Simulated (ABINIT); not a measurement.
```cif
data_kio3
_symmetry_space_group_name_H-M 'R3:H'
_symmetry_Int_Tables_number 146
_cell_length_a 6.3102
_cell_length_b 6.3102
_cell_length_c 8.0370
_cell_angle_alpha 90.000
_cell_angle_beta 90.000
_cell_angle_gamma 120.000
_cell_volume 277.15
loop_
_atom_site_label
_atom_site_type_symbol
_atom_site_symmetry_multiplicity
_atom_site_Wyckoff_symbol
_atom_site_fract_x
_atom_site_fract_y
_atom_site_fract_z
_atom_site_occupancy
K1 K 3 a 0.33333 0.66667 0.17246 1
I1 I 3 a 0.33333 0.66667 0.67141 1
O1 O 9 b 0.70242 0.84023 0.89757 1
_calc_subject 'Quasiparticle gap of KIO3 (R3) in ABINIT'
_calc_method 'RPA screening on PBEsol with spin-orbit coupling, plane waves, norm-conserving pseudopotentials (and 2 further levels or steps)'
_calc_program 'ABINIT 10.8.3'
_calc_settings_of_one_run 'cutoff 36 Ha, PseudoDojo fully relativistic 0.4 standard, norm-conserving, ngkpt (2, 2, 2), nband 124, ecuteps 3.6 Ha, shiftk (0, 0, 0), symchi 1, awtr 1, frequency ppm, 2×2×2 k-mesh'
_calc_cost '5 runs, 6 min in all on 8 MPI ranks of Arm Neoverse V1, shared host (the runs of this entry)'
_calc_notes 'The program’s warnings: Neglecting <n,k|[Vnl,iqr]|m,k> and nproc spkpt=  >= nkpt= * nsppol=. The cell and positions are those that the Materials Project relaxed with its own functionals (PBE, PBE+U or r2SCAN), kept fixed. Limits: screening head approximate. Local fields lower the RPA ε∞ on this mesh from 6.40 to 5.40; a Γ-centred mesh this coarse tends to raise both, most where the direct gap is narrow, while a short band sum lowers them. Only 2 of the mesh’s irreducible points were corrected, so a valley elsewhere could overtake. Bands and cutoff are finite, so the gap is not at the basis limit. The miss can reach some tenths of an eV and take either sign; the mesh is an error of its own. The 2×2×2 mesh is coarse for this cell, which bears on the long-range parts of exchange and screening.'
_calc_pbesol_gap '2.23 eV, direct'
_calc_g0w0_gap_on_the_mesh '3.86 eV'
_calc_g0w0_gap_over_the_zone_rigid_shift '3.81 eV'
_calc_gw_settings '2×2×2 mesh, 124 bands, screening to 98 eV, Godby-Needs plasmon pole'
_calc_known_limits 'not at the basis limit; screening head approximate; coarse k mesh'
```

[Paths, hosts, dates, memory and timing lines, banners, echoed tables and standing remarks are left out of the program output.]

[Logs are printed without paths, hosts, clocks, repeated set-up lines and the standing remarks that a program may print on its own settings, such as how far it seeks lower states.]

[Runs of the session that timed out or met a known fault of the program may be left out.]

[Hosts, paths, dates, database ids (printed as entryN), source tags and the programs' standing remarks are cut or masked in the printed files.]

[G0W0 gaps are taken among the corrected bands and points alone; a level outside them can change the order at an edge.]

[Where the unnamed code stands beside ABINIT at settings called matched, ABINIT's density can come from a denser mesh and the files from another edition; pairs whose starting gaps differed by over 0.03 eV were left out, so agreement reads better than it is.]
